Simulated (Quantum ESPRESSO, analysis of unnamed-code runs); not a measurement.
## Vibrations at H_C in MgB2C2 (Pnnm) from displaced atoms (Quantum ESPRESSO)

Aim: the highest vibrational modes at H_C in MgB2C2 (Pnnm), charge 0, from forces under small displacements. Model: a cell of 60 host atoms with 1 C taken out and 1 H put in.

Program: Quantum ESPRESSO 7.5. Level of theory: Quantum ESPRESSO plane-wave DFT, LDA, GBRV 1.5 LDA potentials; relaxation and finite-displacement force constants of a defect supercell. Results are calculated unless marked as measured.

## Step 1: The structure

The cell holds 60 atoms: 12 Mg, 24 B, 23 C and 1 H. Cell: a = 8.420 Å, b = 8.420 Å, c = 8.239 Å, α = 90.0°, β = 90.0°, γ = 66.0°. It derives from MgB2C2. Nearest the centre at fractional (0.502, 0.719, 0.500): H34 at 0.23 Å, B28 at 1.63 Å, B49 at 1.67 Å, B29 at 1.68 Å, Mg22 at 2.24 Å, Mg24 at 2.28 Å, Mg44 at 2.30 Å, C39 at 2.70 Å.

The host's cell was relaxed beforehand at this level; the supercell's shortest repeat is 8.2 Å, and it is sampled at the zone centre.

## Step 2: Relaxation

Harmonic modes want a structure without forces; the start is slightly displaced and has no symmetry.

pw.in

```
&CONTROL
  calculation = 'relax'
  prefix = 'pwscf'
  outdir = './tmp'
  pseudo_dir = './pseudo'
  tprnfor = .true.
  disk_io = 'low'
  nstep = 90
  forc_conv_thr = 0.00047
  etot_conv_thr = 0.0001
/
&SYSTEM
  ibrav = 0
  nat = 60
  ntyp = 4
  ecutwfc = 45
  ecutrho = 360
  nbnd = 151
  occupations = 'smearing'
  smearing = 'fd'
  degauss = 0.00073499
  nspin = 2
  starting_magnetization(1) = 0.05
  starting_magnetization(2) = 0.1667
  starting_magnetization(3) = 0.125
  starting_magnetization(4) = 0.5
  tot_magnetization = 1
  nosym = .true.
/
&ELECTRONS
  conv_thr = 6d-08
  electron_maxstep = 100
  mixing_beta = 0.3
/
&IONS
  ion_dynamics = 'bfgs'
/
ATOMIC_SPECIES
Mg    24.3050 mg_lda_v1.4.uspp.F.UPF
B     10.8100 b_lda_v1.4.uspp.F.UPF
C     12.0110 c_lda_v1.2.uspp.F.UPF
H      1.0080 h_lda_v1.4.uspp.F.UPF
CELL_PARAMETERS angstrom
   4.5850604270    7.0617705652    0.0000000000
  -4.5850604270    7.0617705652    0.0000000000
   0.0000000000    0.0000000000    8.2394212270
ATOMIC_POSITIONS angstrom
Mg    -2.2797411663    3.5188417887    1.3768078191
Mg     2.2779785099    3.5434182189    1.3862328993
Mg    -0.0111953293    0.0271050091   -0.0203040807
Mg     0.0129668886    7.0669367448    0.0031278698
B     -0.5126507790    5.1454426093    1.3824313919
B     -0.5118999910   12.2151431424    1.3636490971
B      0.4793171304    1.9131927536    1.3874189153
B      0.5210926470    8.9699851316    1.3787237085
B     -1.7628118062    8.6876593560   -0.0170362999
B      2.8231060060    8.6600902310    0.0027154706
B     -2.8183049804    5.4133775182    0.0008511202
B      1.7982664226    5.4462436839   -0.0005533103
C     -0.9910998755    1.5490271727    1.3799500637
C     -0.9898438367    8.6174931593    1.3636601989
C      1.0025796595    5.4987413669    1.3413996343
C      0.9932891565   12.5722211845    1.4007414604
C     -1.2898401147    5.1046029525   -0.0059617132
C      3.2925133717    5.1071825688    0.0115139010
C     -3.3002581394    9.0200275108   -0.0254297300
C      1.2956294938    9.0243037688   -0.0108021078
Mg    -2.2930268290    3.5386156264    4.1258351530
Mg     2.4443243984    3.4705083859    3.9705269696
Mg    -0.0022929030   -0.0140855730    2.7406585062
Mg    -0.0059092407    7.0608083171    2.7827752818
B     -0.5297564400    5.1482277028    4.1283274447
B     -0.5146854962   12.2283398999    4.0923802537
B      0.5057681990    1.9139293787    4.1100432735
B      0.5790475334    9.0471496144    4.1320448914
B     -1.7982181611    8.5835708284    2.6425231273
B      2.8175029030    8.7012225618    2.7543829565
B     -2.8128977455    5.4628920205    2.7341784128
B      1.7667339169    5.4562612911    2.7580268045
C     -0.9991417304    1.5405977166    4.1203779257
H     -1.1974592881    8.6231988901    4.2273939409
C      1.0043422272    5.4969821194    4.1281154938
C      1.0123427730   12.5903838479    4.1173640866
C     -1.2922976718    5.0832520511    2.7632120525
C      3.2769469071    5.0830884521    2.7551026774
C     -3.2906495273    9.0481717030    2.7682375399
C      1.2981641631    9.0468124889    2.7511114859
Mg    -2.2977783833    3.5313811000    6.8781562378
Mg     2.2985152008    3.5338987777    6.9098146611
Mg     0.0436041717   -0.0155274935    5.5230799211
Mg    -0.0299927715    7.0178364512    5.4530363826
B     -0.5188007300    5.1591513847    6.8659142024
B     -0.5434652533   12.2256070381    6.8520553043
B      0.5111376071    1.9227423923    6.8718155168
B      0.5347517428    8.9772671262    6.8457055329
B     -1.7787918843    8.6322300336    5.5986104848
B      2.8037916961    8.6614080887    5.4705472918
B     -2.8312549505    5.4646804678    5.4950598556
B      1.7634567001    5.4347078170    5.4781763405
C     -1.0128807627    1.5638367043    6.8544106416
C     -0.9884977987    8.6269207309    6.8710899267
C      0.9939717374    5.5220542714    6.8517340758
C      0.9780563587   12.5890326511    6.8530999569
C     -1.2705062743    5.0924896599    5.4999974788
C      3.3002508515    5.1131176072    5.5047592164
C     -3.3012627637    9.0480481609    5.4728219101
C      1.2982785817    9.0463920584    5.4899373718
K_POINTS gamma
```

Command:

```sh
$ OMP_NUM_THREADS=1 mpirun -n 4 pw.x -in pw.in > pw.out
```

Output:

```text
[shortened: banners, details of potentials and solvers, and blank lines are left out]
     gamma-point specific algorithms are used
     one sub-group per band group will be used
     scalapack distributed-memory algorithm (size of sub-group:  2*  2 procs)
     bravais-lattice index     =            0
     lattice parameter (alat)  =      15.9109  a.u.
     unit-cell volume          =    3600.6588 (a.u.)^3
     number of atoms/cell      =           60
     number of atomic types    =            4
     number of electrons       =       285.00 (up: 143.00, down: 142.00)
     number of Kohn-Sham states=          151
     kinetic-energy cutoff     =      45.0000  Ry
     charge density cutoff     =     360.0000  Ry
     scf convergence threshold =      6.0E-08
     mixing beta               =       0.3000
     number of iterations used =            8  plain     mixing
     energy convergence thresh.=      1.0E-04
     force convergence thresh. =      4.7E-04
     Exchange-correlation=  SLA  PZ   NOGX NOGC
                           (   1   1   0   0   0   0   0)
     nstep                     =           90
     crystal axes: (cart. coord. in units of alat)
               a(1) = (   0.544563   0.838720   0.000000 )
               a(2) = (  -0.544563   0.838720   0.000000 )
               a(3) = (   0.000000   0.000000   0.978588 )
     PseudoPot. # 1 for Mg read from file:
     mg_lda_v1.4.uspp.F.UPF
     Pseudo is Ultrasoft, Zval = 10.0
[...]
PseudoPot. # 2 for B  read from file:
     b_lda_v1.4.uspp.F.UPF
     Pseudo is Ultrasoft + core correction, Zval =  3.0
     PseudoPot. # 3 for C  read from file:
     c_lda_v1.2.uspp.F.UPF
     Pseudo is Ultrasoft + core correction, Zval =  4.0
     PseudoPot. # 4 for H  read from file:
     h_lda_v1.4.uspp.F.UPF
     Pseudo is Ultrasoft, Zval =  1.0
     atomic species   valence    mass     pseudopotential
     Mg               10.00    24.30500     Mg( 1.00)
     B                 3.00    10.81000     B ( 1.00)
     C                 4.00    12.01100     C ( 1.00)
     H                 1.00     1.00800     H ( 1.00)
     Starting magnetic structure
     atomic species   magnetization
     Mg              0.050
     B               0.167
     C               0.125
     H               0.500
     No symmetry found
     site n.     atom                  positions (alat units)
         1        Mg     tau(   1) = (  -0.2707627   0.4179295   0.1635222  )
         2        Mg     tau(   2) = (   0.2705533   0.4208484   0.1646416  )
         3        Mg     tau(   3) = (  -0.0013297   0.0032192  -0.0024115  )
         4        Mg     tau(   4) = (   0.0015401   0.8393334   0.0003715  )
[...]
number of k points=     1  Fermi-Dirac smearing, width (Ry)=  0.0007
                       cart. coord. in units 2pi/alat
        k(    1) = (   0.0000000   0.0000000   0.0000000), wk =   1.0000000
     Dense  grid:   207606 G-vectors     FFT dimensions: ( 100, 100,  96)
     Smooth grid:    73414 G-vectors     FFT dimensions: (  72,  72,  72)
     Generating pointlists ...
     new r_m :   0.1051 (alat units)  1.6719 (a.u.) for type    1
     new r_m :   0.0730 (alat units)  1.1610 (a.u.) for type    2
     new r_m :   0.0734 (alat units)  1.1677 (a.u.) for type    3
     new r_m :   0.0730 (alat units)  1.1610 (a.u.) for type    4
     starting charge     281.3911, renormalised to     285.0000
     Self-consistent Calculation
     iteration #  1     ecut=    45.00 Ry     beta= 0.30
     total energy              =   -1920.08299560 Ry
     estimated scf accuracy    <      10.78203125 Ry
     total magnetization       =     1.00 Bohr mag/cell
     absolute magnetization    =     1.97 Bohr mag/cell
     iteration #  2     ecut=    45.00 Ry     beta= 0.30
     total energy              =   -1920.29489658 Ry
     estimated scf accuracy    <       1.98986690 Ry
     total magnetization       =     1.00 Bohr mag/cell
[...]
iteration # 10     ecut=    45.00 Ry     beta= 0.30
     total energy              =   -1920.62187050 Ry
     estimated scf accuracy    <       0.00034150 Ry
     total magnetization       =     1.00 Bohr mag/cell
     absolute magnetization    =     1.05 Bohr mag/cell
[... 445 further cycles ...]
     iteration #  9     ecut=    45.00 Ry     beta= 0.30
     Magnetic moment per site  (integrated on atomic sphere of radius R)
     atom   1 (R=0.098)  charge=  8.1124  magn=  0.0010
     atom   2 (R=0.098)  charge=  8.1121  magn=  0.0012
     atom   3 (R=0.098)  charge=  8.1127  magn= -0.0001
     atom   4 (R=0.098)  charge=  8.1146  magn=  0.0001
[...]
End of self-consistent calculation
 ------ SPIN UP ------------
          k = 0.0000 0.0000 0.0000 (  9170 PWs)   bands (ev):
   -66.6891 -66.5291 -66.5238 -66.4523 -66.4422 -66.4367 -66.4231 -66.4162
   -66.3731 -66.3687 -66.3428 -66.3238 -34.1563 -34.1424 -34.1251 -34.0165
   -33.9854 -33.9783 -33.9671 -33.9662 -33.9604 -33.9312 -33.9297 -33.9203
   -33.9013 -33.8998 -33.8953 -33.8920 -33.8918 -33.8801 -33.8794 -33.8734
[...]
------ SPIN DOWN ----------
          k = 0.0000 0.0000 0.0000 (  9170 PWs)   bands (ev):
   -66.6894 -66.5285 -66.5233 -66.4523 -66.4418 -66.4366 -66.4224 -66.4161
   -66.3727 -66.3682 -66.3422 -66.3229 -34.1566 -34.1426 -34.1255 -34.0162
   -33.9846 -33.9776 -33.9668 -33.9646 -33.9588 -33.9311 -33.9296 -33.9200
   -33.9013 -33.8993 -33.8954 -33.8919 -33.8914 -33.8794 -33.8786 -33.8728
[...]
the spin up/dw Fermi energies are     9.2056    8.5939 ev
!    total energy              =   -1920.77161990 Ry
     estimated scf accuracy    <          5.0E-10 Ry
     smearing contrib. (-TS)   =      -0.00000105 Ry
     internal energy E=F+TS    =   -1920.77161885 Ry
     The total energy is F=E-TS. E is the sum of the following terms:
     one-electron contribution =   -1174.94878130 Ry
     hartree contribution      =     671.78000222 Ry
     xc contribution           =    -354.60020921 Ry
     ewald contribution        =   -1063.00263057 Ry
     total magnetization       =     1.00 Bohr mag/cell
     absolute magnetization    =     1.14 Bohr mag/cell
     convergence has been achieved in   9 iterations
     Forces acting on atoms (cartesian axes, Ry/au):
     atom    1 type  1   force =     0.00002377    0.00000794    0.00003945
     atom    2 type  1   force =    -0.00008858    0.00006297    0.00023209
     atom    3 type  1   force =     0.00014215    0.00002959    0.00019910
     atom    4 type  1   force =     0.00002720    0.00001299    0.00009109
[...]
Total force =     0.002153     Total SCF correction =     0.000022
     Energy error            =      9.1E-06 Ry
     Gradient error          =      5.2E-04 Ry/Bohr
     number of scf cycles    =  46
     number of bfgs steps    =  45
     energy             old  =   -1920.7716108523 Ry
     energy             new  =   -1920.7716199035 Ry
     CASE: energy            _new < energy            _old
     new trust radius        =       0.0043537470 bohr
     new conv_thr            =       0.0000000006 Ry
ATOMIC_POSITIONS (angstrom)
Mg              -2.2928702408        3.5288499295        1.3766439756
Mg               2.2748136511        3.5298440890        1.3812176706
Mg              -0.0487447394       -0.0489816268       -0.0011319946
Mg               0.0542591136        7.0442246109       -0.0005864106
[...]
Generating pointlists ...
     Self-consistent Calculation
     iteration #  1     ecut=    45.00 Ry     beta= 0.30
     total energy              =   -1920.77162348 Ry
     estimated scf accuracy    <       0.00001965 Ry
     total magnetization       =     1.00 Bohr mag/cell
     absolute magnetization    =     1.14 Bohr mag/cell
     iteration #  2     ecut=    45.00 Ry     beta= 0.30
     total energy              =   -1920.77162515 Ry
     estimated scf accuracy    <       0.00001092 Ry
     total magnetization       =     1.00 Bohr mag/cell
[...]
iteration #  8     ecut=    45.00 Ry     beta= 0.30
     total energy              =   -1920.77162651 Ry
     estimated scf accuracy    <          1.5E-09 Ry
     total magnetization       =     1.00 Bohr mag/cell
     absolute magnetization    =     1.14 Bohr mag/cell
     iteration #  9     ecut=    45.00 Ry     beta= 0.30
     Magnetic moment per site  (integrated on atomic sphere of radius R)
     atom   1 (R=0.098)  charge=  8.1124  magn=  0.0010
     atom   2 (R=0.098)  charge=  8.1121  magn=  0.0012
     atom   3 (R=0.098)  charge=  8.1127  magn= -0.0001
     atom   4 (R=0.098)  charge=  8.1146  magn=  0.0001
[...]
End of self-consistent calculation
 ------ SPIN UP ------------
          k = 0.0000 0.0000 0.0000 (  9170 PWs)   bands (ev):
   -66.6896 -66.5287 -66.5236 -66.4534 -66.4417 -66.4366 -66.4247 -66.4157
   -66.3735 -66.3689 -66.3408 -66.3244 -34.1568 -34.1429 -34.1256 -34.0161
   -33.9848 -33.9782 -33.9668 -33.9658 -33.9602 -33.9309 -33.9307 -33.9210
   -33.9023 -33.8991 -33.8963 -33.8921 -33.8913 -33.8816 -33.8791 -33.8731
[...]
------ SPIN DOWN ----------
          k = 0.0000 0.0000 0.0000 (  9170 PWs)   bands (ev):
   -66.6899 -66.5280 -66.5231 -66.4534 -66.4415 -66.4364 -66.4240 -66.4156
   -66.3730 -66.3684 -66.3403 -66.3235 -34.1572 -34.1432 -34.1260 -34.0158
   -33.9840 -33.9774 -33.9665 -33.9642 -33.9586 -33.9308 -33.9306 -33.9207
   -33.9023 -33.8987 -33.8964 -33.8919 -33.8909 -33.8809 -33.8786 -33.8723
[...]
the spin up/dw Fermi energies are     9.2051    8.5939 ev
!    total energy              =   -1920.77162651 Ry
     estimated scf accuracy    <          4.9E-10 Ry
     smearing contrib. (-TS)   =      -0.00000104 Ry
     internal energy E=F+TS    =   -1920.77162547 Ry
     The total energy is F=E-TS. E is the sum of the following terms:
     one-electron contribution =   -1174.91996892 Ry
     hartree contribution      =     671.76562969 Ry
     xc contribution           =    -354.59919013 Ry
     ewald contribution        =   -1063.01809611 Ry
     total magnetization       =     1.00 Bohr mag/cell
     absolute magnetization    =     1.14 Bohr mag/cell
     convergence has been achieved in   9 iterations
     Forces acting on atoms (cartesian axes, Ry/au):
     atom    1 type  1   force =    -0.00007068   -0.00010917    0.00003686
     atom    2 type  1   force =    -0.00012519   -0.00005055    0.00004363
     atom    3 type  1   force =     0.00011933   -0.00006365    0.00012688
     atom    4 type  1   force =    -0.00000361    0.00004659    0.00006102
[...]
Total force =     0.001865     Total SCF correction =     0.000023
     Energy error            =      6.6E-06 Ry
     Gradient error          =      4.3E-04 Ry/Bohr
     bfgs converged in  47 scf cycles and  46 bfgs steps
     (criteria: energy <  1.0E-04 Ry, force <  4.7E-04 Ry/Bohr)
     End of BFGS Geometry Optimization
     Final energy             =   -1920.7716265123 Ry
Begin final coordinates
ATOMIC_POSITIONS (angstrom)
Mg              -2.2928702408        3.5288499295        1.3766439756
Mg               2.2748136511        3.5298440890        1.3812176706
Mg              -0.0487447394       -0.0489816268       -0.0011319946
Mg               0.0542591136        7.0442246109       -0.0005864106
[...]
End final coordinates
   JOB DONE.
```

The job ended after 22 min (4 MPI ranks of Arm Neoverse V2, shared host; peak memory 1.3 GiB; 88 min of CPU time).

(Continued in part 2 of 2.)

[Logs are printed without paths, hosts, clocks, repeated set-up lines and the standing remarks that a program may print on its own settings, such as how far it seeks lower states.]

[Hosts, paths, dates, database ids (printed as entryN), source tags and the programs' standing remarks are cut or masked in the printed files.]
